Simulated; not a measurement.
# N_S (−1) in a 56-atom cell of SrAl2S4 (Cccm)

Wanted: the geometry of N_S at charge −1 in SrAl2S4 (Cccm), and the states that it brings. We take a cell of 56 host atoms with 1 S taken out and 1 N put in.

Program: an electronic-structure code. Level of theory: plane-wave PAW DFT, PBEsol; relaxation and single points of a defect supercell at fixed charge in a uniform background. Results are calculated unless marked as measured.

## (1) Starting point

The cell holds 56 atoms: 8 Sr, 16 Al, 31 S and 1 N. Cell: a = 14.695 Å, b = 11.978 Å, c = 11.937 Å, α = 75.8°, β = 52.2°, γ = 52.0°. It derives from SrAl2S4 (space group Cccm). Nearest the centre at fractional (0.324, 0.676, 0.591): N26 at 0.00 Å, Al13 at 2.25 Å, Al10 at 2.29 Å, Sr6 at 3.07 Å, Sr2 at 3.07 Å, S30 at 3.27 Å, S29 at 3.42 Å, S31 at 3.63 Å. The cell carries charge −1.

Known beforehand: the electronic dielectric constant, (5.15, 4.65, 4.64), and the static one, (9.32, 8.46, 7.92), computed on the host (DFPT, PBEsol).

The cell's shortest repeat is 11.8 Å.

## (2) Geometry, PBEsol

Each atom starts 0.05 Å or so off its site in a random direction: a symmetric start keeps its symmetry, and would miss off-centre moves and Jahn–Teller distortions. Forces are taken at one point at (¼, ¼, ¼). The cell holds 1 electron more than the neutral one, with a uniform background that keeps it neutral on the whole.

Contents of qm1.relax/input.yaml:

```yaml
crystal:
  lattice:
    - [0.0, 10.36681714, 10.41477439]
    - [5.91708564, 0.0, 10.41477439]
    - [5.91708564, 10.36681714, 0.0]
  atoms:
    - { symbol: Sr, position: [0.375, 0.875, 0.125] }
    - { symbol: Sr, position: [0.375, 0.875, 0.625] }
    - { symbol: Sr, position: [0.875, 0.375, 0.125] }
    - { symbol: Sr, position: [0.875, 0.375, 0.625] }
    - { symbol: Sr, position: [0.125, 0.625, 0.375] }
    - { symbol: Sr, position: [0.125, 0.625, 0.875] }
    - { symbol: Sr, position: [0.625, 0.125, 0.375] }
    - { symbol: Sr, position: [0.625, 0.125, 0.875] }
    - { symbol: Al, position: [0.11860939, 0.88139061, 0.11981368] }
    - { symbol: Al, position: [0.11860939, 0.88139061, 0.61981368] }
    - { symbol: Al, position: [0.61860939, 0.38139061, 0.11981368] }
    - { symbol: Al, position: [0.61860939, 0.38139061, 0.61981368] }
    - { symbol: Al, position: [0.38139061, 0.61860939, 0.38018632] }
    - { symbol: Al, position: [0.38139061, 0.61860939, 0.88018632] }
    - { symbol: Al, position: [0.88139061, 0.11860939, 0.38018632] }
    - { symbol: Al, position: [0.88139061, 0.11860939, 0.88018632] }
    - { symbol: Al, position: [0.36981368, 0.13018632, 0.36860939] }
    - { symbol: Al, position: [0.36981368, 0.13018632, 0.86860939] }
    - { symbol: Al, position: [0.86981368, 0.63018632, 0.36860939] }
    - { symbol: Al, position: [0.86981368, 0.63018632, 0.86860939] }
    - { symbol: Al, position: [0.13018632, 0.36981368, 0.13139061] }
    - { symbol: Al, position: [0.13018632, 0.36981368, 0.63139061] }
    - { symbol: Al, position: [0.63018632, 0.86981368, 0.13139061] }
    - { symbol: Al, position: [0.63018632, 0.86981368, 0.63139061] }
    - { symbol: S, position: [0.32363615, 0.67636385, 0.09106717] }
    - { symbol: S, position: [0.32363615, 0.67636385, 0.59106717] }
    - { symbol: S, position: [0.82363615, 0.17636385, 0.09106717] }
    - { symbol: S, position: [0.82363615, 0.17636385, 0.59106717] }
    - { symbol: S, position: [0.17636385, 0.82363615, 0.40893283] }
    - { symbol: S, position: [0.17636385, 0.82363615, 0.90893283] }
    - { symbol: S, position: [0.67636385, 0.32363615, 0.40893283] }
    - { symbol: S, position: [0.67636385, 0.32363615, 0.90893283] }
    - { symbol: S, position: [0.34106717, 0.15893283, 0.07363615] }
    - { symbol: S, position: [0.34106717, 0.15893283, 0.57363615] }
    - { symbol: S, position: [0.84106717, 0.65893283, 0.07363615] }
    - { symbol: S, position: [0.84106717, 0.65893283, 0.57363615] }
    - { symbol: S, position: [0.15893283, 0.34106717, 0.42636385] }
    - { symbol: S, position: [0.15893283, 0.34106717, 0.92636385] }
    - { symbol: S, position: [0.65893283, 0.84106717, 0.42636385] }
    - { symbol: S, position: [0.65893283, 0.84106717, 0.92636385] }
    - { symbol: S, position: [0.41743096, 0.91743096, 0.33256904] }
    - { symbol: S, position: [0.41743096, 0.91743096, 0.83256904] }
    - { symbol: S, position: [0.91743096, 0.41743096, 0.33256904] }
    - { symbol: S, position: [0.91743096, 0.41743096, 0.83256904] }
    - { symbol: S, position: [0.08256904, 0.08256904, 0.16743096] }
    - { symbol: S, position: [0.08256904, 0.08256904, 0.66743096] }
    - { symbol: S, position: [0.58256904, 0.58256904, 0.16743096] }
    - { symbol: S, position: [0.58256904, 0.58256904, 0.66743096] }
    - { symbol: S, position: [0.08256904, 0.58256904, 0.16743096] }
    - { symbol: S, position: [0.08256904, 0.58256904, 0.66743096] }
    - { symbol: S, position: [0.58256904, 0.08256904, 0.16743096] }
    - { symbol: S, position: [0.58256904, 0.08256904, 0.66743096] }
    - { symbol: S, position: [0.41743096, 0.41743096, 0.33256904] }
    - { symbol: S, position: [0.41743096, 0.41743096, 0.83256904] }
    - { symbol: S, position: [0.91743096, 0.91743096, 0.33256904] }
    - { symbol: S, position: [0.91743096, 0.91743096, 0.83256904] }
  supercell: [1, 1, 1]
  defects: [{ substitution: { at: 25, symbol: "N" } }]
total_charge: -1
basis:
  ecutwfc: 420
  xc_grid: 2
hamiltonian:
  xc: pbesol
kpoints:
  mp_grid: { grid: [1, 1, 1], shift: [0.25, 0.25, 0.25] }
scf:
  occupations: { method: fixed }
  max_iter: 100
output:
  forces: true
  charged_corrections: { epsilon: [5.15, 4.65, 4.64], static_epsilon: [9.32, 8.46, 7.92] }
relax:
  f_tol: 0.02
  max_steps: 80
  random_displacement: { amplitude: 0.05, seed: 4461 }
checkpoint:
  write: "../qm1.relax.run"
  compress: false
  write_wavefunctions: true
  write_every: 100000
```

Command:

```console
$ dft run input.yaml --threads 2 --pin off --max-ram 3768MiB --backend cpu --events-out ev --progress --plain --runs-dir out
```

Numbers of over 12 decimals in the logs are rounded to 6 here.

Log:

```text
[... repeated set-up lines and file paths are left out, and long positions are rounded to six places ...]
Engine: dft, aarch64-unknown-linux-gnu
Pseudopotentials: kind: paw
Pseudopotential: Sr, paw, valence charge 10, recommended cutoff 420 eV (normal), Sr.paw
Pseudopotential: Al, paw, valence charge 3, recommended cutoff 420 eV (normal), Al.paw
Pseudopotential: S, paw, valence charge 6, recommended cutoff 420 eV (normal), S.paw
Pseudopotential: N, paw, valence charge 5, recommended cutoff 420 eV (normal), N.paw
Functional definition: PBEsol
  exchange = pbesol_x
  correlation = pbesol_c
Crystal: 56 atoms, lattice volume = 1277.713 Å³
Basis set: ecut = 420 eV, 24919 PW (Γ), exchange–correlation on 200×162×160 points (8 copies of the dense FFT grid, shifted against one another)
Bands: 216, of which v1, the nominal top of the filled ones, is band 160 counted from 1 (159 counted from 0)
Symmetry: 1 space group operations
k-points: 1
Non-local potential: Sr, projectors of the file, l = 0: 3, l = 1: 2, l = 2: 2
Non-local potential: Al, projectors of the file, l = 0: 2, l = 1: 2, l = 2: 1
Non-local potential: S, projectors of the file, l = 0: 2, l = 1: 2, l = 2: 2
Non-local potential: N, projectors of the file, l = 0: 2, l = 1: 2, l = 2: 1
PAW form: soft (Blöchl's): semilocal exchange-correlation on the pseudo side does not see the compensation charge
PAW frozen core: Sr, regenerated for the run's functional, and the local potential with it (the file was generated under x = pbe(κ = 0.804, μ = 0.219515), c = pbe(β = 0.066725))
PAW frozen core: Al, regenerated for the run's functional, and the local potential with it (the file was generated under x = pbe(κ = 0.804, μ = 0.219515), c = pbe(β = 0.066725))
PAW frozen core: S, regenerated for the run's functional, and the local potential with it (the file was generated under x = pbe(κ = 0.804, μ = 0.219515), c = pbe(β = 0.066725))
PAW frozen core: N, regenerated for the run's functional, and the local potential with it (the file was generated under x = pbe(κ = 0.804, μ = 0.219515), c = pbe(β = 0.066725))
PAW one-centre angular grid: Sr, 110 points (default); XC on 64 Gauss nodes
PAW one-centre angular grid: Al, 110 points (default); XC on 64 Gauss nodes
PAW one-centre angular grid: S, 110 points (default); XC on 64 Gauss nodes
PAW one-centre angular grid: N, 110 points (default); XC on 64 Gauss nodes
Initial density: superposition of atomic densities (neutral atoms scaled as one to the charged cell's electrons: chi_scale 0, normalization atom), corrected by the library's trained network
Initial wavefunctions: pseudopotential atomic-orbital guess
Functional: x = pbesol(κ = 0.804, μ = 0.123457), c = pbesol(β = 0.046)
SCF iter   1: F=—  HF=-64212.423918 eV  |F-HF|=—  |Δ(HF+E_count)|=         —  Δρ=5.88e-3  dr2=9.21e-1  ethr=1.77e-3  ⟨swp⟩=8.0  Hψ=776  notcnv=0  defer=53
preconditioner: auto → Resta (q_TF=auto, 2.166 Å⁻¹)  ε∞=3.5  [insulator: Δε(μ)=2.392 eV  Ē_g=11.473 eV  n_scr=192 (ndim 8)  ℏωp=18.1 eV  f_vac=0.037  ε∞_Penn≈3.5]
SCF iter   2: F=—  HF=-64212.214136 eV  |F-HF|=—  |Δ(HF+E_count)|=   2.10e-1  Δρ=3.62e-3  dr2=1.97e-1  ethr=2.88e-4  ⟨swp⟩=2.0  Hψ=323  notcnv=0  defer=54
SCF iter   3: F=—  HF=-64212.188715 eV  |F-HF|=—  |Δ(HF+E_count)|=   2.54e-2  Δρ=2.30e-3  dr2=1.45e-1  ethr=6.17e-5  ⟨swp⟩=3.0  Hψ=328  notcnv=0  defer=54
SCF iter   4: F=—  HF=-64212.166628 eV  |F-HF|=—  |Δ(HF+E_count)|=   2.21e-2  Δρ=6.68e-4  dr2=7.27e-3  ethr=4.52e-5  ⟨swp⟩=3.0  Hψ=265  notcnv=0  defer=54
SCF iter   5: F=—  HF=-64212.167570 eV  |F-HF|=—  |Δ(HF+E_count)|=   9.42e-4  Δρ=1.44e-4  dr2=3.41e-4  ethr=2.27e-6  ⟨swp⟩=3.0  Hψ=358  notcnv=0  defer=54
SCF iter   6: F=—  HF=-64212.167809 eV  |F-HF|=—  |Δ(HF+E_count)|=   2.39e-4  Δρ=4.35e-5  dr2=4.65e-5  ethr=1.07e-7  ⟨swp⟩=3.0  Hψ=301  notcnv=0  defer=54
SCF iter   7: F=-64212.167856 eV  HF=-64212.167849 eV  |F-HF|=6.91e-6  |Δ(HF+E_count)|=   3.98e-5  Δρ=1.46e-5  dr2=7.18e-6  ethr=3.12e-9  ⟨swp⟩=6.0  Hψ=738  notcnv=0
SCF 1 converged in 7 iterations: F = -64212.167856 eV  dr2 = 7.18e-6
  greatest PAW one-centre occupation: 0.986 electrons in one spin orbital (limit 2), on the Sr atom at site 3 (counted from 0), in its partial waves of l = 0
relax step   1: F+E_penalty+E_count = -64212.16785613 eV  Δ(F+E_penalty+E_count) = +0.000e0 eV  max|allowed force component| = 3.550e0 eV/Å  Δτ_max = 0.0000 Å  (7 SCF iters, dr2 threshold 1.00e-5 eV, accepted)
[... the SCF cycles and remarks between the steps are left out from here to the last step ...]
relax step   2: F+E_penalty+E_count = -64214.57292193 eV  Δ(F+E_penalty+E_count) = -2.405e0 eV  max|allowed force component| = 2.419e0 eV/Å  Δτ_max = 0.1944 Å  (7 SCF iters, dr2 threshold 1.00e-4 eV, accepted)
relax step   3: F+E_penalty+E_count = -64215.07144326 eV  Δ(F+E_penalty+E_count) = -4.985e-1 eV  max|allowed force component| = 3.255e0 eV/Å  Δτ_max = 0.1941 Å  (6 SCF iters, dr2 threshold 1.00e-4 eV, accepted)
relax step   4: F+E_penalty+E_count = -64215.39228680 eV  Δ(F+E_penalty+E_count) = -3.208e-1 eV  max|allowed force component| = 3.751e-1 eV/Å  Δτ_max = 0.1617 Å  (6 SCF iters, dr2 threshold 1.00e-4 eV, accepted)
relax step   5: F+E_penalty+E_count = -64215.37400999 eV  Δ(F+E_penalty+E_count) = +1.828e-2 eV  max|allowed force component| = 5.560e-1 eV/Å  Δτ_max = 0.2000 Å  (6 SCF iters, dr2 threshold 8.79e-6 eV, rejected (line search))
relax step   6: F+E_penalty+E_count = -64215.47179179 eV  Δ(F+E_penalty+E_count) = -7.950e-2 eV  max|allowed force component| = 2.068e-1 eV/Å  Δτ_max = 0.1000 Å  (8 SCF iters, accepted)
relax step   7: F+E_penalty+E_count = -64215.47017312 eV  Δ(F+E_penalty+E_count) = +1.619e-3 eV  max|allowed force component| = 1.950e-1 eV/Å  Δτ_max = 0.0343 Å  (6 SCF iters, dr2 threshold 2.67e-6 eV, rejected (line search))
relax step   8: F+E_penalty+E_count = -64215.47697104 eV  Δ(F+E_penalty+E_count) = -5.179e-3 eV  max|allowed force component| = 2.964e-2 eV/Å  Δτ_max = 0.0171 Å  (7 SCF iters, accepted)
SCF iter   1: F=—  HF=-64215.476311 eV  |F-HF|=—  |Δ(HF+E_count)|=         —  Δρ=1.74e-4  dr2=4.67e-4  ethr=1.69e-6  ⟨swp⟩=6.0  Hψ=532  notcnv=0  defer=54
SCF iter   2: F=—  HF=-64215.476222 eV  |F-HF|=—  |Δ(HF+E_count)|=   8.96e-5  Δρ=9.01e-5  dr2=9.46e-5  ethr=1.46e-7  ⟨swp⟩=2.0  Hψ=358  notcnv=0  defer=54
SCF iter   3: F=—  HF=-64215.477214 eV  |F-HF|=—  |Δ(HF+E_count)|=   9.93e-4  Δρ=4.04e-5  dr2=2.50e-5  ethr=2.96e-8  ⟨swp⟩=2.0  Hψ=304  notcnv=0  defer=50
SCF iter   4: F=—  HF=-64215.477210 eV  |F-HF|=—  |Δ(HF+E_count)|=   4.06e-6  Δρ=1.20e-5  dr2=1.85e-6  ethr=7.81e-9  ⟨swp⟩=3.0  Hψ=290  notcnv=0  defer=50
SCF iter   5: F=-64215.477210 eV  HF=-64215.477210 eV  |F-HF|=1.89e-8  |Δ(HF+E_count)|=   5.12e-8  Δρ=2.80e-6  dr2=9.99e-8  ethr=3.13e-11  ⟨swp⟩=4.0  Hψ=969  notcnv=0
SCF 9 converged in 5 iterations: F = -64215.477210 eV  dr2 = 9.99e-8
relax step   9: F+E_penalty+E_count = -64215.47721026 eV  Δ(F+E_penalty+E_count) = -2.392e-4 eV  max|allowed force component| = 6.627e-3 eV/Å  Δτ_max = 0.0064 Å  (5 SCF iters, accepted)
NSCF: frozen V_eff on 1 k-points
the band table was solved once a step of the walk had ended and its energy, with any forces and stress, was formed, with the checks that follow a solve (1204 applications of the Hamiltonian). They found nothing against the state; [...]
SCF converged after 5 iterations
Free energy (F): -64215.477210 eV
Harris-Foulkes:  -64215.477210 eV  (|F-HF|=1.89e-8)
Internal energy: -64215.477210 eV  (E = F + TS)
E sigma→0 (E₀):  -64215.477210 eV
Fermi energy:    4.626027 eV
--- Per-component energies (eV) ---
  E_band       = -1004.449025
  E_kinetic    = 5814.180330
  E_local      = -10525.243631  (includes V_loc(G=0)·N_el)
  E_nonlocal   = 2720.889133
  E_hartree    = 3066.220616
  E_xc         = -5071.695167
  E_vxc        = -4580.342858  (∫ρ·V_xc dr)
  E_paw        = -46665.867452  (= ΣΔE_a)
  E_vpaw       = -566.373529  (= ΣTr[D̂ρ^β])
  E_aug_tail   = 0.000090  (compensation charges beyond the density's cutoff)
  E_ewald      = -13557.290661
  E_core_change = 3.329531  (= ΣΔE_core)
  E_smearing   = -0.000000  (= −TS)
  E_closure    = -0.000000  (closes the sum)
  E_deformation_potential = -12.192820  (in the stress; not in F)
  Σ components = -64215.477210   (vs F -64215.477210, Δ=0.00e0)
--- Forces (eV/Å), atoms counted from 1 ---
  atom   1  Sr     0.00099474    -0.00000495     0.00112669
  atom   2  Sr     0.00168688     0.00090828     0.00239547
  [... 3 atoms left out ...]
  atom   6  Sr     0.00021681     0.00059019     0.00077884
  [... 3 atoms left out ...]
  atom  10  Al    -0.00040239    -0.00140530    -0.00050424
  [... 2 atoms left out ...]
  atom  13  Al    -0.00244854    -0.00126318     0.00023863
  [... 12 atoms left out ...]
  atom  26  N      0.00027417    -0.00662833     0.00102360
  [... 2 atoms left out ...]
  atom  29  S      0.00282164     0.00086182     0.00117198
  atom  30  S      0.00228375     0.00327647    -0.00026034
  atom  31  S      0.00183880    -0.00083631     0.00014246
  [... 14 atoms left out ...]
  atom  46  S     -0.00491435     0.00150150     0.00144833
  [... 9 atoms left out ...]
  atom  56  S     -0.00260809     0.00242257     0.00068720
  max |Σ_I F_I| component: 8.94e-5 eV/Å
--- Charged-cell corrections in eV (Makov–Payne, q = -1.000 e, ε = [9.320, 8.460, 7.920]) ---
  F (periodic)     = -64215.477210  (uncorrected; the corrections below are reported, never added to it)
  E_corr1          = +0.223219  (monopole, q²α_M/2ε̄L, of the cell on which ε is isotropic)
  F Makov-Payne    = -64215.253991  (F + E_corr1; no measured alignment; for a localised charge, not one spread in a band: unchecked)
  no potential alignment in this run, which stands beside a crystal: run the host's input off dft write-host-input, and read the two finished runs by dft place-levels (neither reads a slab, a wire or a sheet, whose cell leaves a vacuum)
--- Band table (eV) ---
  k-point 0: bands = ["-29.2728", "-29.2725", "-29.2286", "-29.2264", [... 208 left out ...] "10.5810", "10.6208", "10.6653", "10.6763"]
--- Relaxed structure (9 steps of the walk, 7 accepted, 0 SCFs on fresh bases) ---
  F+E_penalty+E_count = -64215.47721026 eV   max|allowed force component| = 6.627e-3 eV/Å
  atoms:
    - { symbol: Sr, position: [0.375470, 0.871492, 0.127338] }
    - { symbol: Sr, position: [0.375577, 0.838743, 0.607139] }
    [... 3 atoms left out ...]
    - { symbol: Sr, position: [0.161111, 0.624489, 0.821719] }
    [... 3 atoms left out ...]
    - { symbol: Al, position: [0.125905, 0.873992, 0.617603] }
    [... 2 atoms left out ...]
    - { symbol: Al, position: [0.369735, 0.630425, 0.412177] }
    [... 12 atoms left out ...]
    - { symbol: N, position: [0.292714, 0.707324, 0.589430] }
    [... 2 atoms left out ...]
    - { symbol: S, position: [0.174221, 0.825856, 0.407609] }
    - { symbol: S, position: [0.178037, 0.822036, 0.909532] }
    - { symbol: S, position: [0.678273, 0.321934, 0.409607] }
    [... 14 atoms left out ...]
    - { symbol: S, position: [0.078822, 0.085120, 0.668498] }
    [... 9 atoms left out ...]
    - { symbol: S, position: [0.914677, 0.921429, 0.833068] }
```

Elapsed: 3.1 min, on 2 threads of Arm Neoverse V2, shared host; peak memory 1.9 GiB; 6.1 min of CPU time.

Step by step:

```
step  energy less that of the first step (eV)  largest force component (eV/Å)
   1                                   0.0000                          3.5505
   2                                  -2.4051                          2.4190
   3                                  -2.9036                          3.2545
   4                                  -3.2244                          0.3751
   5                                  -3.2062                          0.5560
   6                                  -3.3039                          0.2068
   7                                  -3.3023                          0.1950
   8                                  -3.3091                          0.0296
   9                                  -3.3094                          0.0066
```

Relaxation steps 5, 7 were tried and not accepted.

The atoms that moved most (Å, from the sites as typed, ahead of the random displacement, the mean shift of all atoms taken out):

```
atom      dx      dy      dz  length
 Sr2  -0.317  -0.176  -0.372   0.520
 Sr6  -0.315  -0.175   0.370   0.517
 N26   0.176  -0.335   0.000   0.378
Al13   0.262   0.214   0.001   0.338
 S53   0.132   0.135   0.029   0.191
 S47   0.125   0.130  -0.028   0.183
Al11   0.108   0.072  -0.002   0.130
 S32   0.102   0.036   0.001   0.108
```

The largest force component ends at 0.0066 eV/Å, within the tolerance of 0.02 eV/Å. The energy fell by 3.31 eV, counted from the randomly displaced start.

Neighbours of N26 at the end:

```
atom  distance (Å)
Al13         1.828
Al10         1.842
 Sr2         2.617
 Sr6         2.619
 S29         3.136
 S30         3.340
 S46         3.489
 S56         3.492
```

(Continued in part 2 of 2.)

[Logs are printed without paths, hosts, clocks, repeated set-up lines and the standing remarks that a program may print on its own settings, such as how far it seeks lower states.]

[Hosts, paths, dates, database ids (printed as entryN), source tags and the programs' standing remarks are cut or masked in the printed files.]

[A defect's name tells the site on which it was built; relaxed atoms can leave that site.]

[For some hosts the program warned that the k-mesh of the response run may be too coarse for force constants and the static dielectric constant; such warnings are not shown here.]
